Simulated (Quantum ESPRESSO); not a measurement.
# Monolayer InSe, strain +4 %: surface electronic structure, part 3 of 3

Wanted: the bands by layer, the work function or ionisation potential, and valence spectra of monolayer InSe, strain +4 %. Spin–orbit coupling is left out of the bands unless a step names it.

Quantum ESPRESSO 7.5; DFT, PBEsol, plane waves, ultrasoft GBRV pseudopotentials, scalar-relativistic.

So far, gap on the k-mesh (eV): step 2 (relaxing the atoms) 0.910; step 3 (self-consistent run) 0.910.

**5. Bands by layer**

The bands are solved at chosen points on the fixed potential, and their plane-wave coefficients give each state's share by layer.

Contents of bands.in:

```
&control
  calculation = 'bands'
  prefix = 'pes'
  outdir = './tmp'
  pseudo_dir = './pp'
  verbosity = 'high'
/
&system
  ibrav = 0
  nat = 4
  ntyp = 2
  ecutwfc = 40.0
  ecutrho = 200.0
  occupations = 'smearing'
  nbnd = 28
  smearing = 'fd'
  degauss = 0.00147
/
&electrons
  conv_thr = 2.4e-08
  mixing_beta = 0.3
  electron_maxstep = 120
  mixing_mode = 'local-TF'
  diago_full_acc = .true.
/
ATOMIC_SPECIES
Se 78.9710 se_pbesol_v1.uspp.F.UPF
In 114.8180 in_pbesol_v1.4.uspp.F.UPF
CELL_PARAMETERS angstrom
 4.160000150 0.000000000 0.000000000
 -2.080000080 3.602664130 0.000000000
 0.000000000 0.000000000 20.357713690
ATOMIC_POSITIONS crystal
Se 0.333333330 0.666666670 0.625791280
In 0.666666670 0.333333330 0.567938080
In 0.666666670 0.333333330 0.432119260
Se 0.333333330 0.666666670 0.374317210
K_POINTS crystal
48
 0.33333333 0.33333333 0.00000000 1
 0.31666667 0.31666667 0.00000000 1
 0.30000000 0.30000000 0.00000000 1
 0.28333333 0.28333333 0.00000000 1
 0.26666667 0.26666667 0.00000000 1
 0.25000000 0.25000000 0.00000000 1
 ! [... 40 more points ...]
 0.36666667 0.26666667 0.00000000 1
 0.35000000 0.30000000 0.00000000 1
```

Command:

```bash
$ OMP_NUM_THREADS=1 mpirun -n 4 pw.x -nk 4 -in bands.in > bands.out
```

Log:

```text
[banner, memory and clock lines left out]
Program PWSCF v.7.5 starts

          URL

     Atomic positions and unit cell read from directory:
     ./tmp/pes.save/

     Message from routine setup:
     using ibrav=0 with symmetry is DISCOURAGED, use correct ibrav instead

     G-vector sticks info

     bravais-lattice index     =            0
     lattice parameter (alat)  =       7.8613  a.u.
     unit-cell volume          =    2058.9354 (a.u.)^3
     number of atoms/cell      =            4
     number of atomic types    =            2
     number of electrons       =        38.00
     number of Kohn-Sham states=           28
     kinetic-energy cutoff     =      40.0000  Ry
     charge density cutoff     =     200.0000  Ry
     Exchange-correlation= SLA  PW   PSX  PSC
                           (   1   4  10   8   0   0   0)

     celldm(1)=   7.861261  celldm(2)=   0.000000  celldm(3)=   0.000000
     celldm(4)=   0.000000  celldm(5)=   0.000000  celldm(6)=   0.000000

     crystal axes: (cart. coord. in units of alat)
               a(1) = (   1.000000   0.000000   0.000000 )
               a(2) = (  -0.500000   0.866025   0.000000 )
               a(3) = (   0.000000   0.000000   4.893681 )

     reciprocal axes: (cart. coord. in units 2 pi/alat)
               b(1) = (  1.000000  0.577351 -0.000000 )
               b(2) = (  0.000000  1.154701  0.000000 )
               b(3) = (  0.000000 -0.000000  0.204345 )

     PseudoPot. # 1 for Se read from file:
     ./pp/se_pbesol_v1.uspp.F.UPF
     Pseudo is Ultrasoft + core correction, Zval =  6.0
     Generated by new atomic code, or converted to UPF format
     Using radial grid of  877 points,  6 beta functions with:
                l(1) =   0
                l(2) =   0
                l(3) =   1
                l(4) =   1
                l(5) =   2
                l(6) =   2
     Q(r) pseudized with  8 coefficients,  rinner =    1.300   1.300   1.300
                                                       1.300   1.300

     PseudoPot. # 2 for In read from file:
     ./pp/in_pbesol_v1.4.uspp.F.UPF
     Pseudo is Ultrasoft + core correction, Zval = 13.0
     Generated by new atomic code, or converted to UPF format
     Using radial grid of  889 points,  6 beta functions with:
[...]
l(4) =   1
                l(5) =   2
                l(6) =   2
     Q(r) pseudized with  6 coefficients,  rinner =    1.400   1.400   1.400
                                                       1.400   1.400

     atomic species   valence    mass     pseudopotential
     Se                6.00    78.97100     Se( 1.00)
     In               13.00   114.81800     In( 1.00)

      6 Sym. Ops. (no inversion) found

                                    s                        frac. trans.

      isym =  1     identity

 cryst.   s( 1) = (     1          0          0      )
                  (     0          1          0      )
                  (     0          0          1      )

 cart.    s( 1) = (  1.0000000  0.0000000  0.0000000 )
                  (  0.0000000  1.0000000  0.0000000 )
                  (  0.0000000  0.0000000  1.0000000 )

      isym =  2     120 deg rotation - cryst. axis [0,0,1]

 cryst.   s( 2) = (     0          1          0      )
                  (    -1         -1          0      )
                  (     0          0          1      )

 cart.    s( 2) = ( -0.5000000 -0.8660258  0.0000000 )
[...]
isym =  3     120 deg rotation - cryst. axis [0,0,-1]

 cryst.   s( 3) = (    -1         -1          0      )
[...]
cart.    s( 3) = ( -0.5000000  0.8660258  0.0000000 )
[...]
isym =  4     inv. 180 deg rotation - cart. axis [1,0,0]

 cryst.   s( 4) = (    -1          0          0      )
[...]
cart.    s( 4) = ( -1.0000000 -0.0000000  0.0000000 )
[...]
isym =  5     inv. 180 deg rotation - cryst. axis [0,1,0]

 cryst.   s( 5) = (     1          1          0      )
[...]
3        In     tau(   3) = (  0.6666667  0.3333333  0.4321193  )
         4        Se     tau(   4) = (  0.3333333  0.6666667  0.3743172  )

     number of k points=    48  Fermi-Dirac smearing, width (Ry)=  0.0015
                       cart. coord. in units 2pi/alat
        k(    1) = (   0.3333333   0.5773505   0.0000000), wk =   0.0416667
        k(    2) = (   0.3166667   0.5484830   0.0000000), wk =   0.0416667
        k(    3) = (   0.3000000   0.5196155   0.0000000), wk =   0.0416667
        k(    4) = (   0.2833333   0.4907480   0.0000000), wk =   0.0416667
        k(    5) = (   0.2666667   0.4618804   0.0000000), wk =   0.0416667
        k(    6) = (   0.2500000   0.4330129   0.0000000), wk =   0.0416667
[...]
cryst. coord.
[...]
k(   46) = (   0.3833333   0.2333333   0.0000000), wk =   0.0416667
        k(   47) = (   0.3666667   0.2666667   0.0000000), wk =   0.0416667
        k(   48) = (   0.3500000   0.3000000   0.0000000), wk =   0.0416667

     Dense  grid:    98423 G-vectors     FFT dimensions: (  36,  36, 180)

     Smooth grid:    70319 G-vectors     FFT dimensions: (  32,  32, 160)

     Dynamical RAM for                 wfc:       3.76 MB

     Dynamical RAM for     wfc (w. buffer):       3.76 MB

     Dynamical RAM for           str. fact:       3.00 MB

     Dynamical RAM for           local pot:       0.00 MB

     Dynamical RAM for          nlocal pot:       9.66 MB

     Dynamical RAM for                qrad:       2.27 MB

     Dynamical RAM for          rho,v,vnew:       9.84 MB

     Dynamical RAM for           G-vectors:       6.17 MB

     Dynamical RAM for          h,s,v(r/c):       0.14 MB

     Dynamical RAM for          <psi|beta>:       0.03 MB

     Dynamical RAM for                 psi:       7.52 MB

     Dynamical RAM for                hpsi:       7.52 MB

     Dynamical RAM for                spsi:       7.52 MB

     Dynamical RAM for      wfcinit/wfcrot:       7.53 MB

     Dynamical RAM for           addusdens:      71.71 MB

     The potential is recalculated from file :
     ./tmp/pes.save/charge-density

     negative rho (up, down):  3.506E-04 0.000E+00
     Starting wfcs are   26 randomized atomic wfcs +    2 random wfcs

     Band Structure Calculation
     Davidson diagonalization with overlap

     Computing kpt #:     1  of    12 on this pool

     Computing kpt #:     2  of    12 on this pool

     Computing kpt #:     3  of    12 on this pool

     Computing kpt #:     4  of    12 on this pool

     Computing kpt #:     5  of    12 on this pool

     Computing kpt #:     6  of    12 on this pool

[...]
Computing kpt #:    10  of    12 on this pool

     Computing kpt #:    11  of    12 on this pool

     Computing kpt #:    12  of    12 on this pool

     ethr =  6.32E-11,  avg # of iterations = 67.2

     End of band structure calculation

          k = 0.3333 0.5774 0.0000 (  8886 PWs)   bands (ev):

   -15.6882 -15.5910 -15.5791 -15.4376 -15.3308 -15.2859 -15.2707 -15.1687
   -15.1673 -14.9795 -12.9376 -12.8686  -7.1614  -6.2720  -4.7344  -4.3897
    -3.2679  -2.7471  -2.5937   1.1930   1.6063   2.6096   3.8170   4.2994
     5.3945   5.7978   6.2459   6.3871

          k = 0.3167 0.5485 0.0000 (  8848 PWs)   bands (ev):

   -15.6879 -15.5903 -15.5790 -15.4373 -15.3312 -15.2855 -15.2706 -15.1709
   -15.1649 -14.9797 -12.9426 -12.8731  -7.1607  -6.2706  -4.7146  -4.3690
    -3.2928  -2.7515  -2.5711   1.2044   1.5979   2.6047   3.8203   4.2591
     5.3121   5.7485   6.2113   6.4043

          k = 0.3000 0.5196 0.0000 (  8836 PWs)   bands (ev):

[...]
5.1455   5.6344   6.1330   6.3595

          k = 0.2833 0.4907 0.0000 (  8822 PWs)   bands (ev):

[...]
4.9346   5.5585   6.0333   6.2283

          k = 0.2667 0.4619 0.0000 (  8818 PWs)   bands (ev):

[...]
4.7013   5.5471   5.9124   6.0557

          k = 0.2500 0.4330 0.0000 (  8788 PWs)   bands (ev):

[...]
4.4677   5.5944   5.7636   5.8860

[...]
k = 0.3833 0.4907 0.0000 (  8834 PWs)   bands (ev):

[...]
4.9001   6.1046   6.1693   6.5088

          k = 0.3667 0.5196 0.0000 (  8842 PWs)   bands (ev):

[...]
5.0436   5.9590   6.1996   6.4481

          k = 0.3500 0.5485 0.0000 (  8842 PWs)   bands (ev):

   -15.6880 -15.5904 -15.5790 -15.4372 -15.3312 -15.2854 -15.2705 -15.1710
   -15.1648 -14.9796 -12.9420 -12.8726  -7.1620  -6.2726  -4.7142  -4.3678
    -3.2889  -2.7511  -2.5756   1.2030   1.5953   2.6061   3.8161   4.2510
     5.2731   5.8352   6.2241   6.4136

     XML data file, pseudopotentials, collected wavefunctions

                                        0.00s GPU  (     795 calls)
```

The job ended after 55 s (4 MPI ranks of Arm Neoverse V2, shared host; 3.7 min of CPU time).

A(k,E), total over k along the path and E. Zero: valence-band maximum.

Values in eV⁻¹, 12 rows by 16 columns, each cell a mean:
```
0.9 0.7 0.9 1.4 1.4 1.5 1.9 1.8 1.6 2.3 2.1 2.0 2.0 2.5 1.5 0.9
1.1 1.2 1.6 1.7 1.8 0.8 0.2 0.3 0.9 0.3 0.2 0.2 0.2 0.2 0.6 1.0
1.1 1.0 0.9 1.0 0.9 0.9 0.9 0.9 1.1 1.7 1.7 1.6 1.6 1.7 1.5 1.1
0.1 0.1 0.1 0.1 0.2 0.9 0.9 0.9 0.5 0.1 0.2 0.3 0.3 0.1 0.1 0.1
0.1 0.1 0.1 0.5 0.8 0.9 1.0 0.9 0.9 0.7 0.2 0.1 0.1 0.1 0.1 0.1
0.7 1.0 0.9 0.6 0.6 1.9 3.4 2.7 1.2 0.7 0.9 1.0 0.9 0.9 0.9 0.7
2.0 1.5 1.5 2.6 2.8 2.0 0.6 1.3 2.5 2.6 2.6 2.7 2.7 2.4 1.8 2.1
1.2 2.1 2.2 1.2 0.7 0.9 0.9 0.9 0.8 1.0 1.0 1.0 1.1 1.4 1.8 1.2
0.8 0.3 0.2 0.8 0.8 0.2 0.1 0.1 0.5 0.9 0.4 0.1 0.1 0.1 0.3 0.8
0.9 0.9 0.9 0.4 0.4 0.3 0.3 0.3 0.4 0.3 0.7 0.9 0.9 0.9 0.9 0.9
0.9 0.9 0.9 0.8 0.6 0.6 0.7 0.7 0.6 0.7 0.8 0.9 1.0 1.0 0.9 0.9
0.1 0.1 0.0 0.0 0.0 0.0 0.0 0.0 0.0 0.0 0.0 0.1 0.1 0.1 0.1 0.1
```
Columns: k along the path (Å⁻¹) from 0 to 2.38; rows upwards: E (eV) from -7.23 to 4.82.

A(k,E), top over k along the path and E. Zero: valence-band maximum.

Ten even steps from '0' (0.01 eV⁻¹) to '9' (2.62 eV⁻¹), each cell a mean:
```
000011232111211123333211233000
111111000011111111101222221111
000000122100000000000000000000
222333211210000110000000000222
100000121012122013332110132111
000000001200100110011233200000
000000000011012000000000000000
000000000001110000000000000000
000000011111111111000000000000
000011110011211001111000000000
111100001359996421000111111111
322222356552115555554443322233
222124433200000232223344442222
012453220000000002211111223210
332100001211111210000000001233
000000121000000002100000000000
000012100000000000121000000000
222210000000000000001222222222
000011111100000111111000000000
111100000000000000000111111111
000000000000000000000000000000
000000000000000000000000000000
```
Columns: k along the path (Å⁻¹) from 0 to 2.38; rows upwards: E (eV) from -7.23 to 4.82.

A(k,E), middle over k along the path and E. Zero: valence-band maximum.

Ten even steps from '_' (0.01 eV⁻¹) to '@' (1.09 eV⁻¹), each cell a mean:
```
________..--++****++++++**++++++##%%@@@@%%**++++%%@@**..____
####**++++--..____::++**++****------::..::==++++++++****####
......::::::--++**++..________::..____________________......
++**%%@@@@%%**==::::__________::--..________________::++**++
**++--......::::..__..........__..==**++--::....--####++****
__________________..__________....____::--++++**==..________
____________________..______..______________________________
____________________________________________________________
____________..::::::::......::::::::..______________________
______..--==--....____......____....--==--..________________
====++==..__________..::::::....________..==++++++++++++====
++--::........::::....______......::::::::::::::::::::--==++
::----::..::::......____________..........::::::::--------::
____..==++==::..__________________..::::--========--::..____
::::::..________..::::::::::::::..__________________..::::::
______________..__________________..________________________
__________....________________________..____________________
........________________________________....................
__......--==++****##############******==::..________________
--------::..__________________________..::--========--------
____________________________________________________________
____________________________________________________________
```
Columns: k along the path (Å⁻¹) from 0 to 2.38; rows upwards: E (eV) from -7.23 to 4.82.

Peaks of A(k,E) at the labelled points: for each region the eleven nearest the zero at most, each over 6 % of that point's highest, and the highest may be left out; weight and spread sum the levels within three half widths or 0.3 eV, so near peaks share levels. Peaks of the spectral function, the first 40 of 77 rows:

| point | weight on | E (eV) | A (1/eV) | weight near the peak | rms spread of levels (eV) |
| --- | --- | --- | --- | --- | --- |
| K | total | -4.89 | 3.256 | 1 | 0 |
| K | total | -3.35 | 3.483 | 1 | 0 |
| K | total | -3.01 | 3.495 | 1 | 0 |
| K | total | -1.89 | 3.408 | 1 | 0 |
| K | total | -1.35 | 4.342 | 2 | 0.077 |
| K | total | -1.23 | 4.307 | 2 | 0.077 |
| K | total | 2.57 | 3.38 | 1 | 0 |
| K | total | 2.99 | 3.406 | 1 | 0 |
| K | total | 3.99 | 3.268 | 1 | 0 |
| K | top | -5.77 | 1.004 | 0.31 | 0 |
| K | top | -4.89 | 1.417 | 0.437 | 0 |
| K | top | -3.35 | 1.412 | 0.403 | 0 |
| K | top | -3.01 | 1.556 | 0.45 | 0 |
| K | top | -1.89 | 1.24 | 0.364 | 0 |
| K | top | -1.35 | 1.638 | 0.669 | 0.074 |
| K | top | 2.57 | 0.708 | 0.202 | 0 |
| K | top | 2.99 | 1.113 | 0.335 | 0 |
| K | top | 3.99 | 0.717 | 0.217 | 0 |
| K | middle | -5.77 | 1.015 | 0.32 | 0 |
| K | middle | -4.89 | 0.305 | 0.09 | 0 |
| K | middle | -3.35 | 0.501 | 0.148 | 0 |
| K | middle | -3.01 | 0.295 | 0.076 | 0 |
| K | middle | -1.89 | 0.735 | 0.215 | 0 |
| K | middle | -1.21 | 1.693 | 0.598 | 0.058 |
| K | middle | 2.57 | 1.822 | 0.555 | 0 |
| K | middle | 2.99 | 1.004 | 0.279 | 0 |
| K | middle | 3.99 | 1.761 | 0.545 | 0 |
| Γ | total | -5.37 | 3.186 | 1 | 0 |
| Γ | total | -2.91 | 3.207 | 1 | 0 |
| Γ | total | -0.95 | 10.39 | 4 | 0.048 |
| Γ | total | -0.11 | 3.398 | 1 | 0 |
| Γ | total | 0.91 | 3.286 | 1 | 0 |
| Γ | total | 2.15 | 3.251 | 1 | 0 |
| Γ | total | 4.35 | 6.447 | 2 | 0 |
| Γ | top | -5.37 | 0.573 | 0.179 | 0 |
| Γ | top | -2.91 | 1.199 | 0.373 | 0 |
| Γ | top | -0.93 | 4.889 | 1.881 | 0.048 |
| Γ | top | -0.11 | 1.352 | 0.393 | 0 |
| Γ | top | 0.91 | 1.43 | 0.436 | 0 |
| Γ | top | 2.15 | 1.32 | 0.406 | 0 |

States with weight above 0.08 nearest the zero at K of the zone, within the window kept, -5.9 to 4.8 eV (levels that the program groups as degenerate share a row):

```csv
E (eV),"weight, total","weight, top","weight, middle"
-5.78,1.00,0.31,0.32
-4.89,1.00,0.44,0.09
-3.35,1.00,0.40,0.15
-3.01,1.00,0.45,0.08
-1.89,1.00,0.36,0.21
-1.37,1.00,0.42,0.10
-1.21,1.00,0.24,0.50
2.57,1.00,0.20,0.56
2.99,1.00,0.34,0.28
3.99,1.00,0.22,0.55
```

States with weight above 0.08 nearest the zero at Γ of the zone, within the window kept, -5.9 to 4.8 eV (levels that the program groups as degenerate share a row):

```
E (eV)  weight, total  weight, top  weight, middle
 -5.37           1.00         0.18            0.59
 -2.92           1.00         0.37            0.19
 -0.99           2.00         0.90            0.10
 -0.90           2.00         0.98            0.06
 -0.10           1.00         0.39            0.18
  0.91           1.00         0.44            0.09
  2.15           1.00         0.41            0.18
  4.36           2.00         0.55            0.78
```

States with weight above 0.08 nearest the zero at M of the zone, within the window kept, -5.9 to 4.8 eV (levels that the program groups as degenerate share a row):

| E (eV) | weight, total | weight, top | weight, middle |
| --- | --- | --- | --- |
| -5.01 | 1.00 | 0.44 | 0.09 |
| -2.61 | 1.00 | 0.31 | 0.34 |
| -1.98 | 1.00 | 0.43 | 0.10 |
| -1.77 | 1.00 | 0.47 | 0.06 |
| -1.59 | 1.00 | 0.41 | 0.12 |
| -1.01 | 1.00 | 0.29 | 0.39 |
| 1.99 | 1.00 | 0.26 | 0.18 |
| 1.99 | 1.00 | 0.43 | 0.34 |
| 4.12 | 1.00 | 0.33 | 0.28 |
| 4.35 | 1.00 | 0.34 | 0.32 |

**6. Summary of results**

* ionisation potential: 5.78 eV
* electron affinity (Kohn–Sham): 4.87 eV

**Reading.** The valence top of monolayer InSe, strain +4 % lies 5.78 eV below the vacuum and the lowest empty level 4.87 eV. The gap on the path is indirect, from a point between K and Γ to Γ. The strain counts from the parent's lattice, not from this functional's own. Spin–orbit coupling is left out, which matters for the heavy atoms here. The affinity uses the Kohn–Sham gap, which is too small, so the true affinity is lower and the true ionisation potential usually higher.

[Logs are printed without paths, hosts, clocks, repeated set-up lines and the standing remarks that a program may print on its own settings, such as how far it seeks lower states.]

[Hosts, paths, dates, database ids (printed as entryN), source tags and the programs' standing remarks are cut or masked in the printed files.]

[Maps of the electrostatic potential energy from the unnamed code leave out the sawtooth potential of an applied field or a dipole correction, so their vacuum need not be flat; work functions include it.]
